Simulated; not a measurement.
# Effective band structure of LiCaGaF6, part 2 of 2

Aim: the bands of LiCaGaF6 unfolded onto the small cell's zone, to see what the superstructure does to them.

DFT, LDA, plane-wave PAW, default files, scalar-relativistic (the session's first sound run).

So far: Set-up; Unfolding onto the small cell.

## Step 2: Unfolding onto the small cell (continued)

Shapes are the site's partial DOS without matrix elements, which overweights lines from ligand s bands. Table of intensity by emission energy less the core level's binding energy, zero at the valence-band maximum; read off at these points; 7 of 9 lines; values in % of the unpolarised maximum:

```csv
emission energy less the core level's binding energy (eV),Ga K-beta valence,"Ga K-beta valence, E along x","Ga K-beta valence, E along y","Ga K-beta valence, E along z",Ga L3-N1,F K,"F K, E along x"
-21.0,35.5,36.4,36.4,33.9,12.5,0.0561,0.0562
-20.0,57.4,58.4,58.4,55.3,21.3,0.0873,0.0880
-19.4,63.6,64.4,64.4,62.1,19.4,0.0984,0.0989
-19.3,63.5,64.2,64.2,62.1,18.5,0.0988,0.0991
-19.0,61.0,61.5,61.5,60.0,15.5,0.0986,0.0982
-18.0,40.7,40.8,40.8,40.3,7.42,0.118,0.113
-17.0,23.9,24.1,24.1,23.5,4.35,0.227,0.210
-16.0,14.9,15.1,15.1,14.5,2.87,0.207,0.194
-15.0,9.89,10.0,10.0,9.62,1.89,0.124,0.120
-14.0,7.13,7.23,7.23,6.95,1.45,0.117,0.116
-13.0,5.60,5.67,5.67,5.45,1.27,0.149,0.149
-12.0,4.75,4.82,4.82,4.62,1.25,0.283,0.286
-11.0,4.36,4.43,4.43,4.23,1.36,0.713,0.724
-10.0,4.30,4.37,4.37,4.16,1.65,0.415,0.422
-9.0,4.60,4.68,4.68,4.45,2.23,0.290,0.292
-8.0,5.42,5.53,5.53,5.21,3.45,0.344,0.347
-7.0,7.12,7.29,7.29,6.77,6.50,0.506,0.509
-6.0,10.7,11.0,11.0,10.00,17.5,0.979,0.985
-5.0,19.0,19.7,19.7,17.4,72.6,4.62,4.64
-4.0,41.9,44.0,44.0,37.6,73.6,6.31,6.31
-3.0,90.2,93.0,93.0,84.5,18.0,21.4,21.0
-2.6,99.9,101,101,98.0,11.7,32.3,32.7
-2.5,99.8,100,100,99.1,10.6,33.5,34.2
-2.0,85.8,83.8,83.8,89.8,7.33,38.0,40.3
-1.0,45.7,43.0,43.0,51.1,4.59,83.8,84.9
0.0,22.8,21.2,21.2,26.1,2.54,64.8,60.8
1.0,11.6,11.0,11.0,12.8,1.50,4.31,4.08
```

Window up to 10.3 eV. Shell moments, by row:

```csv
element,shell,occupied states an atom,centre of occupied part (eV),rms width of occupied part (eV),centre up to the window's top (eV),rms width up to the window's top (eV)
Ca,4s,0.2422,-9.308,8.723,3.241,9.926
Ca,3p,5.913,-16.79,0.7147,-16.79,0.7147
Ca,4p,0.0747,-2.116,2.5,-1.525,3.45
F,2s,1.869,-18.92,2.463,-18.06,5.352
F,2p,5.684,-1.311,1.541,-1.121,2.033
Ga,4s,0.6938,-8.75,6.902,1.238,9.2
Ga,4p,1.152,-10.53,8.47,-3.026,11.9
Ga,3d,9.997,-10.81,1.64,-10.81,1.647
Li,2s,0.249,-11.18,9.047,-0.7448,11.62
Ca,3d*,0.1721,-1.515,1.329,8.731,2.429
Li,2p*,0.1721,-1.515,1.329,8.731,2.429
```

The spectra weight each projected shell by its atomic cross section (Dirac–Hartree–Slater) and angular factor, for unpolarised light with the analyser at 54.7° from the beam. Broadening, on top of any smearing of the DOS itself: a Gaussian of 0.6 eV and a Lorentzian of 0.05 eV plus 0.08 times the binding energy (full widths), Fermi edge at 77 K. Curves are cut 10 eV under the photon energy, above any shell that the free atom's threshold puts out of reach, or at the lower edge of the window: 9.9 eV at 21.2 eV, 21.5 eV at 150 eV, 21.5 eV at 1486.7 eV and 21.5 eV at 5950 eV. A star in tables and legends marks shells that hold the states left over by the projection (0.5 % of the filled ones), a stand-in for orbitals that the files don't project on. Dipole terms alone, which is rough above 3 keV; no background, satellites or final-state effects.

Share of each shell in the spectrum's area (%), by photon energy:

```csv
shell,21.2 eV,150 eV,1486.7 eV,5950 eV
Ca 3p,0.0,6.7,16.0,15.7
F 2s,0.0,13.3,36.8,60.3
F 2p,98.8,38.7,10.3,4.4
Ga 4s,0.0,0.1,1.0,4.2
Ga 3d,0.0,41.0,35.3,14.0
```

States with weight above 0.08 nearest the zero at Γ of the zone, within the window kept, -4.6 to 11.0 eV (levels that the program groups as degenerate share a row):

```csv
E (eV),"weight, total"
-0.79,1.82
-0.76,0.17
-0.63,1.73
-0.62,0.84
-0.41,0.29
-0.24,1.32
-0.18,0.64
-0.17,1.77
-0.11,0.96
-0.03,0.23
```

States with weight above 0.08 nearest the zero at K of the zone, within the window kept, -4.6 to 11.0 eV (levels that the program groups as degenerate share a row):

```csv
E (eV),"weight, total"
-0.69,0.45
-0.68,0.25
-0.58,1.62
-0.43,0.21
-0.41,0.19
-0.34,0.68
-0.15,0.25
-0.14,0.23
-0.11,0.88
-0.03,1.75
```

States with weight above 0.08 nearest the zero at A of the zone, within the window kept, -4.6 to 11.0 eV (levels that the program groups as degenerate share a row):

```csv
E (eV),"weight, total"
-0.93,0.94
-0.79,0.17
-0.76,0.83
-0.63,0.27
-0.62,0.16
-0.41,1.71
-0.24,0.68
-0.18,1.36
-0.17,0.23
-0.03,1.77
```

At this lattice the functional leaves a pressure of -8.2 GPa, which narrows the bands against the functional's own equilibrium.

## Step 3: With spin–orbit coupling

This step: DFT, LDA, plane-wave PAW, default files, with spin-orbit coupling.

Spin–orbit coupling splits and shifts levels of heavy atoms, so the bands are solved again with spinors.

Contents of input.yaml:

```yaml
crystal:
  lattice:
    - [5.1702053602, 0.0, 0.0]
    - [-2.5851026801, 4.4775291847, 0.0]
    - [0.0, 0.0, 9.878085]
  atoms:
    - { symbol: Ga, position: [0.3333333333, 0.6666666667, 0.75] }
    - { symbol: Ga, position: [0.6666666667, 0.3333333333, 0.25] }
    - { symbol: Ca, position: [0.0, 0.0, 0.5] }
    - { symbol: Ca, position: [0.0, 0.0, 0.0] }
    - { symbol: F, position: [0.6338716667, 0.9809093333, 0.859714] }
    - { symbol: F, position: [0.0190906667, 0.6529623333, 0.859714] }
    - { symbol: F, position: [0.9809093333, 0.6338716667, 0.359714] }
    - { symbol: F, position: [0.3470376667, 0.3661283333, 0.859714] }
    - { symbol: F, position: [0.3661283333, 0.3470376667, 0.359714] }
    - { symbol: F, position: [0.3661283333, 0.0190906667, 0.140286] }
    - { symbol: F, position: [0.6529623333, 0.6338716667, 0.140286] }
    - { symbol: F, position: [0.6529623333, 0.0190906667, 0.359714] }
    - { symbol: F, position: [0.3470376667, 0.9809093333, 0.640286] }
    - { symbol: F, position: [0.6338716667, 0.6529623333, 0.640286] }
    - { symbol: F, position: [0.0190906667, 0.3661283333, 0.640286] }
    - { symbol: F, position: [0.9809093333, 0.3470376667, 0.140286] }
    - { symbol: Li, position: [0.6666666667, 0.3333333333, 0.75] }
    - { symbol: Li, position: [0.3333333333, 0.6666666667, 0.25] }
kpoints:
  mp_grid: { grid: [6, 6, 4] }
scf:
  occupations: { method: fermi_dirac, width: 0.02 }
  n_extra_bands: 28
hamiltonian:
  xc: lda
  pseudopotentials: { kind: paw_fr }
output:
  forces: true
  stress: true
  eigenstates:
    kpoints:
      - [0.0, 0.0, 0.0]
      - [0.05, 0.0, 0.0]
      - [0.1, 0.0, 0.0]
      - [0.15, 0.0, 0.0]
      - [0.2, 0.0, 0.0]
      - [0.25, 0.0, 0.0]
      # [... 29 more points ...]
      - [0.0, 0.0, -0.2]
      - [0.0, 0.0, -0.1]
    e_range: [-12.0, 8.0]
    unfold: { supercell_matrix: [[1, 0, 0], [0, 1, 0], [0, 0, 2]] }
magnetization:
  noncollinear: true
  spin_orbit: true
```

Command:

```
$ dft run input.yaml --threads 4 --pin off --max-ram 10240MiB --backend cpu --events-out ev --progress --plain --runs-dir out
```

Numbers of over 12 decimals in the logs are rounded to 6 here.

The program printed:

```text
[...]
non-collinear run that drives no moment, with spin-orbit: no starting moment large enough to seed its density (crystal.atoms[].spin), no starting occupations that ask for one, no magnetisation constraint and no magnetic field, so the semilocal B_xc is pinned to zero
Crystal: 18 atoms, lattice volume = 228.675 Å³
Basis set: ecut = 420 eV, 4479 PW (Γ)
Bands: 164, of which v1, the nominal top of the filled ones, is band 136 counted from 1 (135 counted from 0)
Symmetry: 12 space group operations + 12 with time reversal
[...]
k-points: 24 of 144
Projection manifold: j_resolved (fully-relativistic pseudo-atomic orbitals)
[...]
SCF iter   1: F=—  HF=-20925.829138 eV  |F-HF|=—  |Δ(HF+E_count)|=         —  Δρ=1.41e-1  dr2=3.71e1  dr2_m=0.00e0 (ungated)  ethr=3.10e-3  |M|=0.00e0 ∫|m|=0.00e0 μB  |m|>n=0.0e0 m-floor=0.0e0 τ_xc=0.0e0  β_m=0.30  ⟨swp⟩=8.6  Hψ=10310  notcnv=0  defer=182
[...]
spin=Noncollinear: Resta preconditioning applied to the charge; magnetization (m_x, m_y, m_z) channels mix plain (no charge-response kernel on spin).
SCF iter   2: F=—  HF=-20916.506273 eV  |F-HF|=—  |Δ(HF+E_count)|=    9.32e0  Δρ=7.06e-2  dr2=9.77e0  dr2_m=0.00e0 (ungated)  ethr=3.10e-3  |M|=0.00e0 ∫|m|=0.00e0 μB  |m|>n=0.0e0 m-floor=0.0e0 τ_xc=0.0e0  β_m=0.42  ⟨swp⟩=3.0  Hψ=4208  notcnv=0  defer=328
[...]
SCF iter  10: F=-20911.721753 eV  HF=-20911.721753 eV  |F-HF|=4.66e-9  |Δ(HF+E_count)|=   2.98e-7  Δρ=3.81e-6  dr2=2.62e-8  dr2_m=0.00e0 (ungated)  ethr=7.35e-11  |M|=0.00e0 ∫|m|=0.00e0 μB  |m|>n=0.0e0 m-floor=0.0e0 τ_xc=0.0e0  ⟨swp⟩=11.4  Hψ=11552  notcnv=0
SCF 1 converged in 10 iterations: F = -20911.721753 eV  dr2 = 2.62e-8
[...]
NSCF: frozen V_eff on 37 k-points
SCF converged after 10 iterations
Magnetization: |M| = 0.0000 μB,  M = (+0.0000, +0.0000, +0.0000) μB
Absolute magnetization: 0.0000 μB (∫|m|)
  site 0: m = (+0.0000, +0.0000, +0.0000) μB, |m| = 0.0000 μB  (R = 0.79 Å)
  site 1: m = (+0.0000, +0.0000, +0.0000) μB, |m| = 0.0000 μB  (R = 0.79 Å)
  site 2: m = (+0.0000, +0.0000, +0.0000) μB, |m| = 0.0000 μB  (R = 0.95 Å)
  site 3: m = (+0.0000, +0.0000, +0.0000) μB, |m| = 0.0000 μB  (R = 0.95 Å)
  site 4: m = (+0.0000, +0.0000, +0.0000) μB, |m| = 0.0000 μB  (R = 0.79 Å)
  site 5: m = (+0.0000, +0.0000, +0.0000) μB, |m| = 0.0000 μB  (R = 0.79 Å)
  site 6: m = (+0.0000, +0.0000, +0.0000) μB, |m| = 0.0000 μB  (R = 0.79 Å)
  site 7: m = (+0.0000, +0.0000, +0.0000) μB, |m| = 0.0000 μB  (R = 0.79 Å)
  site 8: m = (+0.0000, +0.0000, +0.0000) μB, |m| = 0.0000 μB  (R = 0.79 Å)
  site 9: m = (+0.0000, +0.0000, +0.0000) μB, |m| = 0.0000 μB  (R = 0.79 Å)
  site 10: m = (+0.0000, +0.0000, +0.0000) μB, |m| = 0.0000 μB  (R = 0.79 Å)
  site 11: m = (+0.0000, +0.0000, +0.0000) μB, |m| = 0.0000 μB  (R = 0.79 Å)
  site 12: m = (+0.0000, +0.0000, +0.0000) μB, |m| = 0.0000 μB  (R = 0.79 Å)
  site 13: m = (+0.0000, +0.0000, +0.0000) μB, |m| = 0.0000 μB  (R = 0.79 Å)
  site 14: m = (+0.0000, +0.0000, +0.0000) μB, |m| = 0.0000 μB  (R = 0.79 Å)
  site 15: m = (+0.0000, +0.0000, +0.0000) μB, |m| = 0.0000 μB  (R = 0.79 Å)
  site 16: m = (+0.0000, +0.0000, +0.0000) μB, |m| = 0.0000 μB  (R = 0.85 Å)
  site 17: m = (+0.0000, +0.0000, +0.0000) μB, |m| = 0.0000 μB  (R = 0.85 Å)
Free energy (F): -20911.721753 eV
[...]
Internal energy: -20911.721753 eV  (E = F + TS)
E sigma→0 (E₀):  -20911.721753 eV
Fermi energy:    3.863952 eV
[...]
--- Forces (eV/Å), atoms counted from 1 ---
  atom   1  Ga     0.00000000    -0.00000000     0.00000000
  atom   2  Ga     0.00000000     0.00000000     0.00000000
  atom   3  Ca    -0.00000000    -0.00000000     0.00000000
  atom   4  Ca     0.00000000     0.00000000     0.00000000
  atom   5  F     -0.06558995    -0.29360577    -0.26028109
  atom   6  F      0.28706503     0.09000032    -0.26028109
  atom   7  F     -0.22147508    -0.20360545    -0.26028109
  atom   8  F     -0.22147508     0.20360545    -0.26028109
  atom   9  F      0.28706503    -0.09000032    -0.26028109
  atom  10  F      0.06558995     0.29360577     0.26028109
  atom  11  F      0.22147508    -0.20360545     0.26028109
  atom  12  F     -0.06558995     0.29360577    -0.26028109
  atom  13  F      0.06558995    -0.29360577     0.26028109
  atom  14  F     -0.28706503     0.09000032     0.26028109
  atom  15  F      0.22147508     0.20360545     0.26028109
  atom  16  F     -0.28706503    -0.09000032     0.26028109
  atom  17  Li    -0.00000000     0.00000000     0.00000000
  atom  18  Li    -0.00000000    -0.00000000     0.00000000
  max |Σ_I F_I| component: 1.67e-16 eV/Å
--- Stress (GPa, compression-positive) ---
       -8.311193      -0.000000      -0.000000
       -0.000000      -8.311193       0.000000
       -0.000000       0.000000      -8.014856
  P = ⅓ Tr σ = -8.2124 GPa (-82.124 kbar)
--- Band table (eV; the first three rows and the last of 24) ---
  k-point 0: bands = [... 132 lower, 0.7122, 0.7122, 0.7282, 0.7282, 6.8889, 6.8889, 8.2418, 8.2418, ... 24 higher]
  k-point 1: bands = [... 132 lower, 0.6904, 0.6904, 0.7090, 0.7090, 7.0387, 7.0387, 7.9447, 7.9447, ... 24 higher]
  k-point 2: bands = [... 132 lower, 0.6661, 0.6661, 0.6661, 0.6661, 7.4371, 7.4371, 7.4371, 7.4371, ... 24 higher]
  k-point 23: bands = [... 132 lower, 0.7249, 0.7249, 0.7343, 0.7343, 8.5243, 8.5243, 8.5257, 8.5257, ... 24 higher]
```

Run time: 3.8 min. Hardware: 4 threads of Arm Neoverse V2, shared host; peak memory 3 GiB.

Numbers from this step:

- free energy: -20911.7218 eV
- Fermi energy: 3.864 eV
- pressure: -8.212 GPa
- gap on the k-mesh: 6.136 eV

A(k,E), total over k along the path and E. Zero: valence-band maximum.

Ten even steps from '0' (0.1 eV⁻¹) to '9' (13.1 eV⁻¹), each cell a mean:
```
233322222223333233211122333322
333322233322333333443344433333
111122222222111111112211111111
000011111111000000000111111111
000100000000100000110000000000
100000000000000110000000000000
000000000000000000000000000000
000000000000000000000000000000
000000000000000000000000000000
000000000000000000000000000000
000000000000000000000000000000
111111111111111111111111111111
999988888888999999999899999999
778899999998887777777888888888
444444444444444445555544444444
333333333333333333333333333333
000000000000000000000000000000
111111111111111111111111111111
000000000000000000000000000000
000000000000000000000000000000
000000000000000000000000000000
000000000000000000000000000000
```
Columns: k along the path (Å⁻¹) from 0 to 3.66; rows upwards: E (eV) from -8.59 to 10.8.

Peaks of A(k,E) at the labelled points: for each region the eleven nearest the zero at most, each over 6 % of that point's highest, and the highest may be left out; weight and spread sum the levels within three half widths or 0.3 eV, so near peaks share levels. Peaks of the spectral function, the first 40 of 46 rows:

```csv
point,weight on,E (eV),A (1/eV),weight near the peak,rms spread of levels (eV)
Γ,total,-4.47,3.249,2.162,0.078
Γ,total,-2.85,6.75,5.663,0.231
Γ,total,-2.35,5.142,7.77,0.409
Γ,total,-1.55,9.915,8.504,0.251
Γ,total,-0.67,16.16,19.88,0.281
Γ,total,-0.19,17.44,17.73,0.252
Γ,total,6.13,2.784,1.677,0
Γ,total,9.23,9.506,6.072,0.051
Γ,total,10.71,7.26,5.227,0.108
M,total,-4.51,3.015,1.976,0.073
M,total,-2.55,8.059,7.272,0.257
M,total,-1.37,11.26,13.79,0.299
M,total,-0.85,14.68,19.13,0.347
M,total,-0.49,14.6,19.96,0.334
M,total,7.73,3.308,2.221,0.084
M,total,9.15,7.841,5.959,0.12
M,total,9.93,3.242,1.571,0.128
K,total,-4.51,3.311,1.928,0.001
K,total,-2.57,9.682,5.85,0.05
K,total,-1.39,10.64,11.66,0.291
K,total,-0.71,15.31,17.68,0.324
K,total,-0.11,12.48,13.03,0.25
K,total,7.77,3.615,2.096,0.001
K,total,9.13,9.758,5.995,0.025
K,total,10.15,5.749,3.219,0.016
A,total,-4.45,2.809,1.838,0.078
A,total,-2.67,7.901,6.337,0.172
A,total,-1.81,9.15,8.375,0.318
A,total,-0.95,15.09,14.23,0.276
A,total,-0.19,14.63,14.27,0.242
A,total,7.49,2.619,1.497,0
A,total,9.29,8.102,7.928,0.25
L,total,-4.49,3.092,2.024,0.073
L,total,-2.97,4.332,5,0.254
L,total,-2.41,7.128,6.728,0.308
L,total,-0.53,18.82,20.04,0.272
L,total,7.67,2.654,1.779,0.083
L,total,9.25,8.341,6.041,0.103
L,total,10.65,6.384,5.139,0.144
H,total,-4.51,3.542,2.072,0.001
```

Edge weights, by row:

```csv
state (among the solved points),E (eV),k1,k2,k3,weight
valence top,0.003,0.2222,0.2222,0,0.878
valence top,0.003,0.2222,0.2222,0.5,0.122
conduction bottom,6.136,0,0,0,0.838
conduction bottom,6.136,0,0,0.5,0.162
```

Levels are drawn here with a half width of 0.2 eV, so heights of A(k,E) don't compare between steps with other widths.

Side by side:

```csv
quantity,this run,base run,difference
gap on the k-mesh (eV),6.1360,6.1369,-8.9e-4
```

At this level the gap is 6.14 eV on the k-mesh of the self-consistent run, which can miss the band edges. Forces of up to 0.40 eV/Å remain, so this geometry is not at rest at this level. At -8.2 GPa the cell is away from the equilibrium volume of this level: left free, it would shrink.

## Step 4: Results

- least gap of the main run, on its meshes and path: 6.13 eV
- valence top among the solved points: 0.00 eV, weight 0.88 at (0.22, 0.22, 0.00) of the small cell's zone
- conduction bottom among the solved points: 6.14 eV, weight 0.84 at (0.00, 0.00, 0.00) of the small cell's zone
- weight of the stored levels near the edges (6 eV each way at most) held by levels of under half a state: 19 %, in 14.4 levels a point
- strongest listed peak within 13 eV of the zero, at 1486.7 eV: 10.9 eV binding, mostly Ga 3d
- strongest listed peak within 13 eV of the zero, at 21.2 eV: 0.5 eV binding, mostly F 2p
- Ga 3d centre of the filled part: -10.81 eV (10.0 states an atom)

**Reading.** In LiCaGaF6, 49 % of the unfolded weight of the stored levels near the edges (6 eV each way at most) lies in levels of weight 0.8 or more, which follow one band of the small cell, and 19 % in levels under 0.5 (counting the strongest levels, 40 or so a point); close or degenerate levels can share a band's weight without a visible splitting, and the cell has a gap of 6.13 eV. At 21.2 eV the valence spectrum has its highest listed peaks within 9.45 eV at 0.5 eV (F 2p) and 2.6 eV (F 2p). At 1486.7 eV the valence spectrum has its highest listed peaks within 13 eV at 0.6 eV (F 2p) and 10.9 eV (Ga 3d). The shell named is the one with most of the intensity, cross sections included, not always the one with most states there. In the main run, from 1486.7 eV towards hard X-rays the F 2s share grows by 24 points, as its cross section falls more slowly with photon energy than those of the shells it gains on. With spin-orbit coupling on, the gap stays within 0.02 eV. The structure comes from a computed Materials Project entry, not from a measurement. Semilocal functionals put filled localised shells such as Ga 3d too near the top of the filled states. Semilocal Kohn–Sham gaps are too small. The cell isn't relaxed at this level (forces up to 0.40 eV/Å). The small cell is a construct: the lattice that results if the sites told apart by the superstructure are taken as alike. No such crystal need exist. Point labels of the unfolded spectra are those of the small cell's ideal zone; band tables of other cells use their own zones, and a strained cell shifts the points a little. In an ordered cell, fractional weights come from the new period, which folds the small cell's bands onto each other and mixes them.

[Logs are printed without paths, hosts, clocks, repeated set-up lines and the standing remarks that a program may print on its own settings, such as how far it seeks lower states.]

[Hosts, paths, dates, database ids (printed as entryN), source tags and the programs' standing remarks are cut or masked in the printed files.]

[Maps of the electrostatic potential energy from the program leave out the sawtooth potential of an applied field or a dipole correction, so their vacuum need not be flat; work functions include it.]
